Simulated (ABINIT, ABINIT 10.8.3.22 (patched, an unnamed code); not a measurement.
# CaF2 (Fluorite): changed settings of a GW run in ABINIT

What do changed inputs do to GW on CaF2 (Fluorite)?

Method: LDA and many-body steps on it, plane waves, in ABINIT 10.8.3.22 (patched build).

## 1. Starting point

Symmetry: Fm-3m, No. 225, cubic system. The conventional cell has a = 5.462 Å, b = 5.462 Å, c = 5.462 Å, α = 90.00°, β = 90.00°, γ = 90.00°. Nearest to Ca lie 8 F at 2.37 Å. Nearest to F lie 4 Ca at 2.37 Å. Farther neighbours and most contacts between anions are not listed.

Coordinates:

```cif
data_structure
_symmetry_space_group_name_H-M 'Fm-3m'
_symmetry_Int_Tables_number 225
_cell_length_a 5.4620
_cell_length_b 5.4620
_cell_length_c 5.4620
_cell_angle_alpha 90.000
_cell_angle_beta 90.000
_cell_angle_gamma 90.000
_cell_volume 162.95
loop_
_atom_site_label
_atom_site_type_symbol
_atom_site_symmetry_multiplicity
_atom_site_Wyckoff_symbol
_atom_site_fract_x
_atom_site_fract_y
_atom_site_fract_z
_atom_site_occupancy
Ca1 Ca 4 a 0.00000 0.00000 0.00000 1
F1 F 8 c 0.25000 0.75000 0.75000 1
```

The cell and positions come from the Crystallography Open Database and are kept as given unless a step says otherwise.

## 2. Screening, 4×4×4 mesh, 38 bands, screening to 114.3 eV

This step: ABINIT 10.8.3.22 (patched build); RPA screening on LDA, plane waves, norm-conserving pseudopotentials.

The RPA dielectric matrix is built and inverted for each q.

File run.abi:

```
acell 3*1.0 Angstrom
rprim 
  0.000000000000 2.731000000000 2.731000000000
  2.731000000000 0.000000000000 2.731000000000
  2.731000000000 2.731000000000 -0.000000000000
ntypat 2
znucl 20 9
natom 3
typat 1 2 2
xred 
  0.000000000000 0.000000000000 0.000000000000
  0.250000000000 0.250000000000 0.250000000000
  0.750000000000 0.750000000000 0.750000000000
pp_dirpath "pseudos"
pseudos "Ca.upf, F.upf"
ecut 36
ngkpt 4 4 4
nshiftk 1
shiftk 0 0 0
kptopt 1
chksymbreak 0
istwfk *1
occopt 1
irdwfk 1
optdriver 3
nband 38
ecuteps 4.2
inclvkb 2
awtr 1
symchi 1
indata_prefix "in"
outdata_prefix "out"
tmpdata_prefix "tmp"
```

Run with:

```console
$ abinit run.abi > log
```

Log:

```text
.Version 10.8.3.22 of ABINIT. v10.8.2 released Aug 2026.

 Symmetries : space group Fm -3 m (#225); Bravais cF (face-center cubic)
[... echo of the input left out ...]
== DATASET  1 ==================================================================
-   mpi_nproc: 1, omp_nthreads: -1 (-1 if OMP is not activated)

--- !DatasetInfo
iteration_state: {dtset: 1, }
dimensions: {natom: 3, nkpt: 8, mband: 38, nsppol: 1, nspinor: 1, nspden: 1, mpw: 2874, }
cutoff_energies: {ecut:  36.0, pawecutdg:  -1.0, }
electrons: {nelect:   2.40000000E+01, charge:   0.00000000E+00, occopt:   1.00000000E+00, tsmear:   1.00000000E-02, }

 SCREENING: Calculation of the susceptibility and dielectric matrices

 Based on a program developped by R.W. Godby, V. Olevano, G. Onida, and L. Reining.
 Incorporated in ABINIT by V. Olevano, G.-M. Rignanese, and M. Torrent.
.Using double precision arithmetic ; gwpc =  8

[... cell and pseudopotentials left out ...]
--------------------------------------------------------------------------------

 ==== K-mesh for the wavefunctions ====
 Number of points in the irreducible wedge :     8
[... list of points left out ...]
 Together with 48 symmetry operations and time-reversal symmetry
 yields    64 points in the full Brillouin Zone.

 ==== Q-mesh for the screening function ====
 Number of points in the irreducible wedge :     8
[... list of points left out ...]
 Together with 48 symmetry operations and time-reversal symmetry
 yields    64 points in the full Brillouin Zone.

 setmesh: FFT mesh size selected  =    25x   25x   25
          total number of points  =        15625

 vcoul_init : cutoff-mode = AUXILIARY_FUNCTION
 q-points for optical limit:   1
     1)      0.000010    0.000020    0.000030

- screening: taking advantage of time-reversal symmetry
- Maximum band index for partially occupied states nbvw = 12
- Remaining bands to be divided among processors   nbcw = 26
- Number of bands treated by each node ~26

 Number of electrons calculated from density =   24.0000; Expected =   24.0000
 average of density, n =  0.087301
 r_s =    1.3984
 omega_plasma =   28.5013 [eV]

 calculating chi0 at frequencies [eV] :
  1    0.000000E+00    0.000000E+00
  2    0.000000E+00    2.850135E+01

--------------------------------------------------------------------------------
  q-point number  1        q = ( 0.000000, 0.000000, 0.000000) [r.l.u.]
--------------------------------------------------------------------------------
[... chi0 elements left out ...]
 For q-point:  0.000010 0.000020 0.000030
  dielectric constant =   2.2212
  dielectric constant without local fields =   2.3798

  Average fulfillment of the sum rule on Im[epsilon] for q-point    1 :     30.26  [%]
[... wings left out ...]
  q-point number  2        q = ( 0.250000, 0.000000, 0.000000) [r.l.u.]
--------------------------------------------------------------------------------
[... chi0 elements left out ...]
  Average fulfillment of the sum rule on Im[epsilon] for q-point    2 :     47.45  [%]

 [... 6 further q-points ...]
```

It took 14 s on 1 MPI rank of Arm Neoverse V2, shared host; peak memory 0.18 GiB.

This step gave:

```yaml
eps_infinity_with_local_fields_on_this_mesh_along_the_program_s_q_direction: 2.221
the_same_without_local_fields: 2.380
plasma_frequency: 28.50 eV
plane_waves_in_the_screening_matrix: 113
```

Local fields lower ε∞ by 7 %. On a Γ-centred mesh this coarse the value itself is usually too large, while a short band sum pulls it down.

## 3. Base

The self-energy is evaluated for the states that the input lists, and the levels follow from it, in one-shot runs by the linearised quasiparticle equation.

This step: G0W0 on LDA, plane waves, norm-conserving pseudopotentials.

run.abi: that of step 2 with these lines changed.

```diff
@@ -24,8 +24,17 @@
 irdwfk 1
-optdriver 3
+optdriver 4
 nband 38
+gwcalctyp 0
+ecutsigx 36
+symsigma 1
+nkptgw 2
+kptgw 
+  0.5000000000 0.5000000000 0.0000000000
+  0.0000000000 0.0000000000 0.0000000000
+bdgw 
+  10 14
+  10 15
 ecuteps 4.2
-inclvkb 2
-awtr 1
-symchi 1
+irdscr 1
+ppmodel 1
 indata_prefix "in"
```

Run with:

```console
$ abinit run.abi > log
```

Log:

```text
.Version 10.8.3.22 of ABINIT. v10.8.2 released Aug 2026.

 Symmetries : space group Fm -3 m (#225); Bravais cF (face-center cubic)
[... echo of the input left out ...]
== DATASET  1 ==================================================================
-   mpi_nproc: 1, omp_nthreads: -1 (-1 if OMP is not activated)

--- !DatasetInfo
iteration_state: {dtset: 1, }
dimensions: {natom: 3, nkpt: 8, mband: 38, nsppol: 1, nspinor: 1, nspden: 1, mpw: 2874, }
cutoff_energies: {ecut:  36.0, pawecutdg:  -1.0, }
electrons: {nelect:   2.40000000E+01, charge:   0.00000000E+00, occopt:   1.00000000E+00, tsmear:   1.00000000E-02, }

 SIGMA: Calculation of the GW corrections

 Based on a program developped by R.W. Godby, V. Olevano, G. Onida, and L. Reining.
 Incorporated in ABINIT by V. Olevano, G.-M. Rignanese, and M. Torrent.
.Using double precision arithmetic ; gwpc =  8

[... cell and pseudopotentials left out ...]
--------------------------------------------------------------------------------

 ==== K-mesh for the wavefunctions ====
 Number of points in the irreducible wedge :     8
[... list of points left out ...]
 Together with 48 symmetry operations and time-reversal symmetry
 yields    64 points in the full Brillouin Zone.

 ==== Q-mesh for screening function ====
 Number of points in the irreducible wedge :     8
[... list of points left out ...]
 Together with 48 symmetry operations and time-reversal symmetry
 yields    64 points in the full Brillouin Zone.

 vcoul_init : cutoff-mode = AUXILIARY_FUNCTION
 q-points for optical limit:   1
     1)      0.000010    0.000020    0.000030
 setmesh: FFT mesh size selected  =    40x   40x   40
          total number of points  =        64000

 Number of electrons calculated from density =   24.0000; Expected =   24.0000
 average of density, n =  0.087301
 r_s =    1.3984
 omega_plasma =   28.5013 [eV]

 === KS Band Gaps ===
  >>>> For spin  1
   Minimum direct gap =   7.2058 [eV], located at k-point      :   0.0000  0.0000  0.0000
   Fundamental gap    =   6.9483 [eV], Top of valence bands at :   0.5000  0.5000  0.0000
                                       Bottom of conduction at :   0.0000  0.0000  0.0000
 SIGMA fundamental parameters:
 PLASMON POLE MODEL  1
 number of plane-waves for SigmaX                 2741
 number of plane-waves for SigmaC and W            113
 number of plane-waves for wavefunctions          2741
 number of bands                                    38
 number of independent spin polarizations            1
 number of spinorial components                      1
 number of k-points in IBZ                           8
 number of q-points in IBZ                           8
 number of symmetry operations                      48
 number of k-points in BZ                           64
 number of q-points in BZ                           64
 number of frequencies for dSigma/dE                 9
 frequency step for dSigma/dE [eV]                0.25
 number of omega for Sigma on real axis              0
 max omega for Sigma on real axis  [eV]           0.00
 zcut for avoiding poles [eV]                     0.10

 EPSILON^-1 parameters (SCR file):
 dimension of the eps^-1 matrix on file            113
 dimension of the eps^-1 matrix used               113
 number of plane-waves for wavefunctions          2741
 number of bands                                    38
 number of q-points in IBZ                           8
 number of frequencies                               2
 number of real frequencies                          1
 number of imag frequencies                          1

 matrix elements of self-energy operator (all in [eV])

 Perturbative Calculation

--- !SelfEnergy_ee
iteration_state: {dtset: 1, }
kpoint     : [   0.500,    0.500,    0.000, ]
spin       : 1
KS_gap     :    7.900
QP_gap     :   12.824
Delta_QP_KS:    4.924
data: !SigmaeeData |
     Band     E0 <VxcDFT>   SigX SigC(E0)      Z dSigC/dE  Sig(E)    E-E0       E
       10   0.379 -22.250 -29.925   5.316   0.812  -0.231 -24.165  -1.915  -1.537
       11   0.379 -22.250 -29.925   5.316   0.812  -0.231 -24.165  -1.915  -1.537
       12   0.748 -22.832 -30.578   5.402   0.812  -0.231 -24.735  -1.903  -1.155
       13   8.648 -13.450  -7.309  -2.691   0.876  -0.142 -10.428   3.021  11.669
       14  10.204 -15.967  -8.353  -3.112   0.873  -0.145 -12.037   3.930  14.134

--- !SelfEnergy_ee
iteration_state: {dtset: 1, }
kpoint     : [   0.000,    0.000,    0.000, ]
spin       : 1
KS_gap     :    7.206
QP_gap     :   11.042
Delta_QP_KS:    3.836
data: !SigmaeeData |
     Band     E0 <VxcDFT>   SigX SigC(E0)      Z dSigC/dE  Sig(E)    E-E0       E
       10   0.490 -22.410 -30.152   5.339   0.812  -0.231 -24.362  -1.952  -1.462
       11   0.490 -22.410 -30.152   5.339   0.812  -0.231 -24.362  -1.952  -1.462
       12   0.490 -22.410 -30.152   5.339   0.812  -0.231 -24.362  -1.952  -1.462
       13   7.696 -10.137  -5.238  -2.783   0.890  -0.123  -8.253   1.884   9.580
       14   9.815 -14.791  -7.132  -3.185   0.875  -0.143 -10.879   3.913  13.727
       15   9.815 -14.791  -7.132  -3.185   0.875  -0.143 -10.879   3.913  13.727

== END DATASET(S) ==============================================================
================================================================================

 -outvars: echo values of variables after computation  --------
           etotal      0.0000000000E+00
            nband          38
             nkpt           8
          spgroup         225
 [... the other variables as echoed above ...]

 Calculation completed.
```

The job ended after 5.2 s (1 MPI rank; peak memory 0.21 GiB).

Numbers from this step:

```yaml
g0w0_gap_on_the_points_computed: 10.73 eV
starting_gap_on_the_mesh: 6.948 eV
k_of_the_valence_top: 0.5, 0.5, 0
k_of_the_conduction_bottom: 0, 0, 0
z_at_the_valence_top: 0.812
z_at_the_conduction_bottom: 0.89
least_direct_g0w0_gap_on_the_computed_points: 11.04 eV
```

The gap on the mesh goes from 6.95 eV to 10.73 eV, a correction of +3.79 eV.

(Part 1 of 2 ends here.)

[Paths, hosts, dates, memory and timing lines, banners, echoed tables and standing remarks are left out of the program output.]

[Logs are printed without paths, hosts, clocks, repeated set-up lines and the standing remarks that a program may print on its own settings, such as how far it seeks lower states.]

[Runs of the session that timed out or met a known fault of the program may be left out.]

[Hosts, paths, dates, database ids (printed as entryN), source tags and the programs' standing remarks are cut or masked in the printed files.]

[G0W0 gaps are taken among the corrected bands and points alone; a level outside them can change the order at an edge.]

[Where the unnamed code stands beside ABINIT at settings called matched, ABINIT's density can come from a denser mesh and the files from another edition; pairs whose starting gaps differed by over 0.03 eV were left out, so agreement reads better than it is.]
